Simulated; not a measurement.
## AlN (F-43m): Sb_N, q = 0

Wanted: the geometry of Sb_N at charge 0 in AlN (F-43m), and the states that it brings. We take a cell of 54 host atoms with 1 N taken out and 1 Sb put in.

Program: an electronic-structure code. Level of theory: plane-wave PAW DFT, r2SCAN; relaxation and single points of a defect supercell. Results are calculated unless marked as measured.

## (1) Set-up

The cell holds 54 atoms: 27 Al, 26 N and 1 Sb. Its edges and angles: a = 9.269 Å, b = 9.269 Å, c = 9.269 Å, α = 60.0°, β = 60.0°, γ = 60.0°. It derives from AlN (space group F-43m). Nearest the centre at fractional (0.417, 0.417, 0.417): Sb28 at 0.00 Å, Al29 at 1.89 Å, Al33 at 1.89 Å, Al45 at 1.89 Å, Al27 at 1.89 Å, N44 at 3.09 Å, N34 at 3.09 Å, N32 at 3.09 Å.

Structure file:

```xyz
54
Lattice="0.0000 6.5542 6.5542 6.5542 0.0000 6.5542 6.5542 6.5542 0.0000" Properties=species:S:1:pos:R:3 pbc="T T T"
Al    0.0000    0.0000    0.0000
N     1.0924    1.0924    1.0924
Al    2.1847    2.1847    0.0000
N     3.2771    3.2771    1.0924
Al    4.3695    4.3695    0.0000
N     5.4618    5.4618    1.0924
Al    2.1847    0.0000    2.1847
N     3.2771    1.0924    3.2771
Al    4.3695    2.1847    2.1847
N     5.4618    3.2771    3.2771
Al    6.5542    4.3695    2.1847
N     7.6466    5.4618    3.2771
Al    4.3695    0.0000    4.3695
N     5.4618    1.0924    5.4618
Al    6.5542    2.1847    4.3695
N     7.6466    3.2771    5.4618
Al    8.7389    4.3695    4.3695
N     9.8313    5.4618    5.4618
Al    0.0000    2.1847    2.1847
N     1.0924    3.2771    3.2771
Al    2.1847    4.3695    2.1847
N     3.2771    5.4618    3.2771
Al    4.3695    6.5542    2.1847
N     5.4618    7.6466    3.2771
Al    2.1847    2.1847    4.3695
N     3.2771    3.2771    5.4618
Al    4.3695    4.3695    4.3695
Sb    5.4618    5.4618    5.4618
Al    6.5542    6.5542    4.3695
N     7.6466    7.6466    5.4618
Al    4.3695    2.1847    6.5542
N     5.4618    3.2771    7.6466
Al    6.5542    4.3695    6.5542
N     7.6466    5.4618    7.6466
Al    8.7389    6.5542    6.5542
N     9.8313    7.6466    7.6466
Al    0.0000    4.3695    4.3695
N     1.0924    5.4618    5.4618
Al    2.1847    6.5542    4.3695
N     3.2771    7.6466    5.4618
Al    4.3695    8.7389    4.3695
N     5.4618    9.8313    5.4618
Al    2.1847    4.3695    6.5542
N     3.2771    5.4618    7.6466
Al    4.3695    6.5542    6.5542
N     5.4618    7.6466    7.6466
Al    6.5542    8.7389    6.5542
N     7.6466    9.8313    7.6466
Al    4.3695    4.3695    8.7389
N     5.4618    5.4618    9.8313
Al    6.5542    6.5542    8.7389
N     7.6466    7.6466    9.8313
Al    8.7389    8.7389    8.7389
N     9.8313    9.8313    9.8313
```

Known beforehand: the electronic dielectric constant, 4.64, and the static one, 8.51, computed on the host (DFPT, PBEsol, on the r2SCAN cell), and a cell off the functional's own equilibrium shifts the ionic part.

The cell's shortest repeat is 9.3 Å.

## (2) Relaxation, r2SCAN

Random displacements of about 0.05 Å break the site symmetry at the start, so that the relaxation can reach a distorted minimum if there is one. Forces are taken at one point at (¼, ¼, ¼).

Contents of q0.relax/input.yaml:

```yaml
crystal:
  lattice:
    - [0.0, 6.55418986, 6.55418986]
    - [6.55418986, 0.0, 6.55418986]
    - [6.55418986, 6.55418986, 0.0]
  atoms:
    - { symbol: Al, position: [0.0, 0.0, 0.0] }
    - { symbol: "N", position: [0.08333333, 0.08333333, 0.08333333] }
    - { symbol: Al, position: [0.0, 0.0, 0.33333333] }
    - { symbol: "N", position: [0.08333333, 0.08333333, 0.41666667] }
    - { symbol: Al, position: [0.0, 0.0, 0.66666667] }
    - { symbol: "N", position: [0.08333333, 0.08333333, 0.75] }
    - { symbol: Al, position: [0.0, 0.33333333, 0.0] }
    - { symbol: "N", position: [0.08333333, 0.41666667, 0.08333333] }
    - { symbol: Al, position: [0.0, 0.33333333, 0.33333333] }
    - { symbol: "N", position: [0.08333333, 0.41666667, 0.41666667] }
    - { symbol: Al, position: [0.0, 0.33333333, 0.66666667] }
    - { symbol: "N", position: [0.08333333, 0.41666667, 0.75] }
    - { symbol: Al, position: [0.0, 0.66666667, 0.0] }
    - { symbol: "N", position: [0.08333333, 0.75, 0.08333333] }
    - { symbol: Al, position: [0.0, 0.66666667, 0.33333333] }
    - { symbol: "N", position: [0.08333333, 0.75, 0.41666667] }
    - { symbol: Al, position: [0.0, 0.66666667, 0.66666667] }
    - { symbol: "N", position: [0.08333333, 0.75, 0.75] }
    - { symbol: Al, position: [0.33333333, 0.0, 0.0] }
    - { symbol: "N", position: [0.41666667, 0.08333333, 0.08333333] }
    - { symbol: Al, position: [0.33333333, 0.0, 0.33333333] }
    - { symbol: "N", position: [0.41666667, 0.08333333, 0.41666667] }
    - { symbol: Al, position: [0.33333333, 0.0, 0.66666667] }
    - { symbol: "N", position: [0.41666667, 0.08333333, 0.75] }
    - { symbol: Al, position: [0.33333333, 0.33333333, 0.0] }
    - { symbol: "N", position: [0.41666667, 0.41666667, 0.08333333] }
    - { symbol: Al, position: [0.33333333, 0.33333333, 0.33333333] }
    - { symbol: Sb, position: [0.41666667, 0.41666667, 0.41666667] }
    - { symbol: Al, position: [0.33333333, 0.33333333, 0.66666667] }
    - { symbol: "N", position: [0.41666667, 0.41666667, 0.75] }
    - { symbol: Al, position: [0.33333333, 0.66666667, 0.0] }
    - { symbol: "N", position: [0.41666667, 0.75, 0.08333333] }
    - { symbol: Al, position: [0.33333333, 0.66666667, 0.33333333] }
    - { symbol: "N", position: [0.41666667, 0.75, 0.41666667] }
    - { symbol: Al, position: [0.33333333, 0.66666667, 0.66666667] }
    - { symbol: "N", position: [0.41666667, 0.75, 0.75] }
    - { symbol: Al, position: [0.66666667, 0.0, 0.0] }
    - { symbol: "N", position: [0.75, 0.08333333, 0.08333333] }
    - { symbol: Al, position: [0.66666667, 0.0, 0.33333333] }
    - { symbol: "N", position: [0.75, 0.08333333, 0.41666667] }
    - { symbol: Al, position: [0.66666667, 0.0, 0.66666667] }
    - { symbol: "N", position: [0.75, 0.08333333, 0.75] }
    - { symbol: Al, position: [0.66666667, 0.33333333, 0.0] }
    - { symbol: "N", position: [0.75, 0.41666667, 0.08333333] }
    - { symbol: Al, position: [0.66666667, 0.33333333, 0.33333333] }
    - { symbol: "N", position: [0.75, 0.41666667, 0.41666667] }
    - { symbol: Al, position: [0.66666667, 0.33333333, 0.66666667] }
    - { symbol: "N", position: [0.75, 0.41666667, 0.75] }
    - { symbol: Al, position: [0.66666667, 0.66666667, 0.0] }
    - { symbol: "N", position: [0.75, 0.75, 0.08333333] }
    - { symbol: Al, position: [0.66666667, 0.66666667, 0.33333333] }
    - { symbol: "N", position: [0.75, 0.75, 0.41666667] }
    - { symbol: Al, position: [0.66666667, 0.66666667, 0.66666667] }
    - { symbol: "N", position: [0.75, 0.75, 0.75] }
  host:
    repeats: [3, 3, 3]
    atoms:
      - { symbol: Al, position: [0.0, 0.0, 0.0] }
      - { symbol: "N", position: [0.25, 0.25, 0.25] }
basis:
  ecutwfc: 500
  xc_grid: 2
hamiltonian:
  xc: r2scan
  pseudopotentials: { kind: paw, paw: { folder: soft_1 } }
kpoints:
  mp_grid: { grid: [1, 1, 1], shift: [0.25, 0.25, 0.25] }
scf:
  occupations: { method: fixed }
  max_iter: 80
output:
  forces: true
  charged_corrections:
    epsilon: 4.64
    static_epsilon: 8.51
    defect_position: [0.416667, 0.416667, 0.416667]
relax:
  f_tol: 0.02
  max_steps: 80
  random_displacement: { amplitude: 0.05, seed: 4596 }
checkpoint:
  write: "../q0.relax.run"
  compress: false
  write_wavefunctions: true
  write_every: 100000
```

Run with:

```bash
> dft run input.yaml --threads 4 --pin off --max-ram 7536MiB --backend cpu --events-out ev --progress --plain --runs-dir out
```

Numbers of over 12 decimals in the logs are rounded to 6 here.

What it wrote:

```text
[... repeated set-up lines and file paths are left out, and long positions are rounded to six places ...]
Engine: dft, aarch64-unknown-linux-gnu
Pseudopotentials: kind: paw
Pseudopotential: Al, paw, valence charge 3, recommended cutoff 500 eV (meta_gga), soft_1/Al.paw
Pseudopotential: N, paw, valence charge 5, recommended cutoff 500 eV (meta_gga), soft_1/N.paw
Pseudopotential: Sb, paw, valence charge 15, recommended cutoff 500 eV (meta_gga), soft_1/Sb.paw
Functional definition: r2SCAN
  parameter k0 = 0.174
  parameter k1 = 0.065
  parameter a1 = 4.9479
  exchange = r2scan_x(k0 = k0, k1 = k1, a1 = a1)
  correlation = r2scan_c
Crystal: 54 atoms, lattice volume = 563.102 Å³
Basis set: ecut = 500 eV, 14331 PW (Γ), exchange–correlation on 144×144×144 points (8 copies of the dense FFT grid, shifted against one another)
Bands: 167, of which v1, the nominal top of the filled ones, is band 113 counted from 1 (112 counted from 0)
Symmetry: 1 space group operations
k-points: 1
Non-local potential: Al, projectors of the file, l = 0: 2, l = 1: 2, l = 2: 1
Non-local potential: N, projectors of the file, l = 0: 2, l = 1: 2, l = 2: 1
Non-local potential: Sb, projectors of the file, l = 0: 2, l = 1: 2, l = 2: 2, l = 3: 1
PAW form: soft (Blöchl's): semilocal exchange-correlation on the pseudo side does not see the compensation charge
PAW frozen core: Al, regenerated for the run's functional (the file was generated under x = pbe(κ = 0.804, μ = 0.219515), c = pbe(β = 0.066725))
PAW frozen core: N, regenerated for the run's functional (the file was generated under x = pbe(κ = 0.804, μ = 0.219515), c = pbe(β = 0.066725))
PAW frozen core: Sb, regenerated for the run's functional (the file was generated under x = pbe(κ = 0.804, μ = 0.219515), c = pbe(β = 0.066725))
PAW one-centre angular grid: Al, 302 points (default); XC on 160 Gauss nodes
PAW one-centre angular grid: N, 302 points (default); XC on 160 Gauss nodes
PAW one-centre angular grid: Sb, 590 points (default); XC on 160 Gauss nodes
Initial density: superposition of atomic densities (chi_scale 0.1, normalization cell, long waves kept (reshape's long-wave potential 0.38 eV rms))
Initial wavefunctions: pseudopotential atomic-orbital guess
Functional: x = r2scan, c = r2scan; τ floored in thin density (d = 2e-4 eV/Å³)
SCF iter   1: F=—  HF=-31180.847573 eV  |F-HF|=—  |Δ(HF+E_count)|=         —  Δρ=1.31e-1  dr2=1.24e2  dr2_τ=1.41e1  ethr=3.10e-3  ⟨swp⟩=5.0  Hψ=546  notcnv=0  defer=51
preconditioner: auto → Resta (q_TF=auto, 2.343 Å⁻¹)  ε∞=3.3  [insulator: Δε(μ)=4.788 eV  Ē_g=15.100 eV  n_scr=112 (ndim 8)  ℏωp=23.0 eV  f_vac=0.000  ε∞_Penn≈3.3]
SCF iter   2: F=—  HF=-31151.416572 eV  |F-HF|=—  |Δ(HF+E_count)|=    2.94e1  Δρ=4.81e-2  dr2=1.14e1  dr2_τ=2.51e0  ethr=3.10e-3  ⟨swp⟩=5.0  Hψ=366  notcnv=0  defer=52
SCF iter   3: F=—  HF=-31153.120354 eV  |F-HF|=—  |Δ(HF+E_count)|=    1.70e0  Δρ=2.33e-2  dr2=2.35e0  dr2_τ=1.25e-1  ethr=3.10e-3  ⟨swp⟩=3.0  Hψ=209  notcnv=0  defer=52
SCF iter   4: F=—  HF=-31153.268242 eV  |F-HF|=—  |Δ(HF+E_count)|=   1.48e-1  Δρ=2.78e-3  dr2=2.73e-2  dr2_τ=3.98e-3  ethr=1.04e-3  ⟨swp⟩=4.0  Hψ=292  notcnv=0  defer=52
SCF iter   5: F=—  HF=-31153.274724 eV  |F-HF|=—  |Δ(HF+E_count)|=   6.48e-3  Δρ=8.78e-4  dr2=4.17e-3  dr2_τ=4.96e-4  ethr=1.21e-5  ⟨swp⟩=2.0  Hψ=234  notcnv=0  defer=52
SCF iter   6: F=—  HF=-31153.274311 eV  |F-HF|=—  |Δ(HF+E_count)|=   4.13e-4  Δρ=3.06e-4  dr2=5.00e-4  dr2_τ=6.81e-5  ethr=1.85e-6  ⟨swp⟩=2.0  Hψ=282  notcnv=0  defer=52
SCF iter   7: F=—  HF=-31153.274348 eV  |F-HF|=—  |Δ(HF+E_count)|=   3.64e-5  Δρ=7.83e-5  dr2=3.01e-5  dr2_τ=4.18e-6  ethr=2.21e-7  ⟨swp⟩=2.0  Hψ=232  notcnv=0  defer=52
SCF iter   8: F=-31153.274349 eV  HF=-31153.274349 eV  |F-HF|=3.39e-7  |Δ(HF+E_count)|=   9.36e-7  Δρ=1.91e-5  dr2=1.46e-6  dr2_τ=1.54e-7  ethr=4.42e-9  ⟨swp⟩=4.0  Hψ=505  notcnv=0
SCF 1 converged in 8 iterations: F = -31153.274349 eV  dr2 = 1.46e-6
  greatest PAW one-centre occupation: 0.996 electrons in one spin orbital (limit 2), on the Sb atom at site 27 (counted from 0), in its partial waves of l = 2
relax step   1: F+E_penalty+E_count = -31153.27434900 eV  Δ(F+E_penalty+E_count) = +0.000e0 eV  max|allowed force component| = 1.464e1 eV/Å  Δτ_max = 0.0000 Å  (8 SCF iters, dr2 threshold 1.00e-5 eV, accepted)
[... the SCF cycles and remarks between the steps are left out from here to the last step ...]
relax step   2: F+E_penalty+E_count = -31163.87579039 eV  Δ(F+E_penalty+E_count) = -1.060e1 eV  max|allowed force component| = 5.929e0 eV/Å  Δτ_max = 0.1949 Å  (5 SCF iters, dr2 threshold 1.00e-4 eV, accepted)
relax step   3: F+E_penalty+E_count = -31168.38292308 eV  Δ(F+E_penalty+E_count) = -4.507e0 eV  max|allowed force component| = 1.314e0 eV/Å  Δτ_max = 0.2000 Å  (6 SCF iters, dr2 threshold 1.00e-4 eV, accepted)
relax step   4: F+E_penalty+E_count = -31168.50496036 eV  Δ(F+E_penalty+E_count) = -1.220e-1 eV  max|allowed force component| = 1.367e0 eV/Å  Δτ_max = 0.1414 Å  (5 SCF iters, dr2 threshold 1.00e-4 eV, accepted)
relax step   5: F+E_penalty+E_count = -31168.68043762 eV  Δ(F+E_penalty+E_count) = -1.755e-1 eV  max|allowed force component| = 8.841e-2 eV/Å  Δτ_max = 0.1280 Å  (5 SCF iters, dr2 threshold 1.00e-4 eV, accepted)
relax step   6: F+E_penalty+E_count = -31168.66238530 eV  Δ(F+E_penalty+E_count) = +1.805e-2 eV  max|allowed force component| = 1.761e-1 eV/Å  Δτ_max = 0.0106 Å  (6 SCF iters, dr2 threshold 4.88e-7 eV, rejected (line search))
SCF iter   1: F=—  HF=-31168.685776 eV  |F-HF|=—  |Δ(HF+E_count)|=         —  Δρ=1.14e-3  dr2=7.35e-3  dr2_τ=2.02e-2  ethr=3.46e-5  ⟨swp⟩=5.0  Hψ=331  notcnv=0  defer=52
SCF iter   2: F=—  HF=-31168.684173 eV  |F-HF|=—  |Δ(HF+E_count)|=   1.60e-3  Δρ=6.13e-4  dr2=2.18e-3  dr2_τ=2.44e-5  ethr=3.25e-6  ⟨swp⟩=3.0  Hψ=259  notcnv=0  defer=52
SCF iter   3: F=—  HF=-31168.683511 eV  |F-HF|=—  |Δ(HF+E_count)|=   6.62e-4  Δρ=1.09e-4  dr2=3.65e-5  dr2_τ=5.45e-6  ethr=9.65e-7  ⟨swp⟩=2.0  Hψ=224  notcnv=0  defer=51
SCF iter   4: F=—  HF=-31168.683313 eV  |F-HF|=—  |Δ(HF+E_count)|=   1.98e-4  Δρ=4.29e-5  dr2=8.50e-6  dr2_τ=1.29e-6  ethr=1.61e-8  ⟨swp⟩=2.0  Hψ=225  notcnv=0  defer=50
SCF iter   5: F=—  HF=-31168.683314 eV  |F-HF|=—  |Δ(HF+E_count)|=   9.66e-7  Δρ=1.13e-5  dr2=7.75e-7  dr2_τ=1.12e-7  ethr=3.76e-9  ⟨swp⟩=2.0  Hψ=224  notcnv=0  defer=50
SCF iter   6: F=-31168.683314 eV  HF=-31168.683314 eV  |F-HF|=5.68e-9  |Δ(HF+E_count)|=   4.96e-8  Δρ=2.38e-6  dr2=2.35e-8  dr2_τ=2.59e-9  ethr=4.42e-11  ⟨swp⟩=4.0  Hψ=505  notcnv=0
SCF 7 converged in 6 iterations: F = -31168.683314 eV  dr2 = 2.35e-8
relax step   7: F+E_penalty+E_count = -31168.68331365 eV  Δ(F+E_penalty+E_count) = -2.876e-3 eV  max|allowed force component| = 1.866e-2 eV/Å  Δτ_max = 0.0051 Å  (6 SCF iters, accepted)
NSCF: frozen V_eff on 1 k-points
the band table was solved once a step of the walk had ended and its energy, with any forces and stress, was formed, with the checks that follow a solve (941 applications of the Hamiltonian). They found nothing against the state; [...]
iter 1 solved again at ethr=1.04e-11 eV; its pass at ethr=3.10e-3 eV (dr2=2.36e-8 eV) is discarded
SCF iter   1: F=—  HF=-31168.683314 eV  |F-HF|=—  |Δ(HF+E_count)|=         —  Δρ=2.38e-6  dr2=2.34e-8  dr2_τ=2.59e-9  ethr=1.04e-11  ⟨swp⟩=1.0  Hψ=467  notcnv=0
SCF iter   2: F=-31168.683314 eV  HF=-31168.683314 eV  |F-HF|=5.16e-9  |Δ(HF+E_count)|=   6.14e-9  Δρ=1.22e-6  dr2=6.14e-9  dr2_τ=3.84e-10  ethr=1.04e-11  ⟨swp⟩=3.0  Hψ=396  notcnv=0
SCF 8 converged in 2 iterations: F = -31168.683314 eV  dr2 = 6.14e-9
NSCF: frozen V_eff on 1 k-points
the band table was solved once a step of the walk had ended and its energy, with any forces and stress, was formed, with the checks that follow a solve (643 applications of the Hamiltonian). They found nothing against the state; [...]
SCF converged after 2 iterations
Free energy (F): -31168.683314 eV
Harris-Foulkes:  -31168.683314 eV  (|F-HF|=5.16e-9)
Internal energy: -31168.683314 eV  (E = F + TS)
E sigma→0 (E₀):  -31168.683314 eV
Fermi energy:    9.209070 eV
--- Per-component energies (eV) ---
  E_band       = 253.113120
  E_kinetic    = 4342.354283
  E_local      = -7171.311657  (includes V_loc(G=0)·N_el)
  E_nonlocal   = 1544.458683
  E_hartree    = 2802.580392
  E_xc         = -2643.622247
  E_vxc        = -3210.054378  (∫ρ·V_xc dr)
  E_paw        = -20782.088432  (= ΣΔE_a)
  E_vpaw       = -1028.112454  (= ΣTr[D̂ρ^β])
  E_aug_tail   = -0.000044  (compensation charges beyond the density's cutoff)
  E_vtau       = 170.618091  (kinetic-family band-sum trace: ∫τ·v_τ [+ j·A + Jᵃ·Aᵃ] dr)
  E_ewald      = -9259.168746
  E_core_change = -1.885547  (= ΣΔE_core)
  E_smearing   = -0.000000  (= −TS)
  E_closure    = 0.000000  (closes the sum)
  Σ components = -31168.683314   (vs F -31168.683314, Δ=0.00e0)
--- Forces (eV/Å), atoms counted from 1 ---
  atom   1  Al     0.00244913     0.00556074     0.00372226
  atom   2  N     -0.00732399     0.00558167     0.00117533
  [... 13 atoms left out ...]
  atom  16  N      0.01057340    -0.00555936     0.00036564
  [... 10 atoms left out ...]
  atom  27  Al    -0.00289640    -0.00657804    -0.00540394
  atom  28  Sb    -0.00450830    -0.00274166    -0.00108877
  atom  29  Al     0.00270524    -0.01278053     0.00156802
  atom  30  N     -0.00691737     0.00188290     0.00013845
  [... 1 atom left out ...]
  atom  32  N     -0.00205987    -0.00248490     0.01072871
  atom  33  Al     0.01097276    -0.01654383     0.00356991
  atom  34  N     -0.00289750     0.00776553     0.00019437
  [... 10 atoms left out ...]
  atom  45  Al     0.01867012    -0.01263959    -0.00722247
  atom  46  N     -0.00203085     0.00294517     0.00156599
  [... 8 atoms left out ...]
  max |Σ_I F_I| component: 3.63e-3 eV/Å
--- Band table (eV) ---
  k-point 0: bands = ["-18.2090", "-18.1985", "-18.1982", "-18.1207", [... 159 left out ...] "18.8283", "18.9724", "19.0410", "19.0423"]
--- Relaxed structure (7 steps of the walk, 6 accepted, 0 SCFs on fresh bases) ---
  F+E_penalty+E_count = -31168.68331365 eV   max|allowed force component| = 1.866e-2 eV/Å
  atoms:
    - { symbol: Al, position: [-0.000457, -0.000112, -0.000261] }
    - { symbol: N, position: [0.083496, 0.083819, 0.083747] }
    [... 13 atoms left out ...]
    - { symbol: N, position: [0.074197, 0.758905, 0.416916] }
    [... 10 atoms left out ...]
    - { symbol: Al, position: [0.315769, 0.315514, 0.315688] }
    - { symbol: Sb, position: [0.417349, 0.415890, 0.416868] }
    - { symbol: Al, position: [0.315857, 0.315367, 0.719519] }
    - { symbol: N, position: [0.416924, 0.417153, 0.759283] }
    [... 1 atom left out ...]
    - { symbol: N, position: [0.416815, 0.759072, 0.074074] }
    - { symbol: Al, position: [0.316028, 0.718554, 0.315908] }
    - { symbol: N, position: [0.416951, 0.759106, 0.417100] }
    [... 10 atoms left out ...]
    - { symbol: Al, position: [0.720015, 0.315122, 0.315462] }
    - { symbol: N, position: [0.759263, 0.416989, 0.416968] }
    [... 8 atoms left out ...]
```

Wall time 51 s (4 threads of Arm Neoverse V2, shared host); peak memory 1.2 GiB; 3.2 min of CPU time.

Relaxation path:

```
step  energy less that of the first step (eV)  largest force component (eV/Å)
   1                                   0.0000                         14.6419
   2                                 -10.6014                          5.9295
   3                                 -15.1086                          1.3143
   4                                 -15.2306                          1.3666
   5                                 -15.4061                          0.0884
   6                                 -15.3880                          0.1761
   7                                 -15.4090                          0.0187
```

Relaxation step 6 was tried and not accepted.

The atoms that moved most (Å, from the sites as typed, ahead of the random displacement):

```
atom      dx      dy      dz  length
Al45  -0.236   0.233   0.231   0.404
Al27  -0.232  -0.230  -0.231   0.400
Al29   0.229   0.232  -0.232   0.400
Al33   0.226  -0.227   0.227   0.393
 N40  -0.063   0.065  -0.002   0.091
 N30   0.065   0.063   0.006   0.090
 N24   0.000   0.065  -0.062   0.090
 N46   0.005   0.063   0.064   0.090
```

The largest force component ends at 0.0187 eV/Å, within the tolerance of 0.02 eV/Å. The energy fell by 15.41 eV, counted from the randomly displaced start.

Neighbours of Sb28 at the end:

```csv
atom,distance (Å)
Al29,2.291
Al33,2.291
Al45,2.291
Al27,2.294
N22,3.172
N40,3.174
N46,3.175
N26,3.175
N24,3.175
N44,3.176
N10,3.176
N12,3.177
N30,3.178
N32,3.179
N16,3.180
N34,3.181
```

(Part 1 of 2 ends here.)

[Logs are printed without paths, hosts, clocks, repeated set-up lines and the standing remarks that a program may print on its own settings, such as how far it seeks lower states.]

[Hosts, paths, dates, database ids (printed as entryN), source tags and the programs' standing remarks are cut or masked in the printed files.]

[A defect's name tells the site on which it was built; relaxed atoms can leave that site.]

[For some hosts the program warned that the k-mesh of the response run may be too coarse for force constants and the static dielectric constant; such warnings are not shown here.]
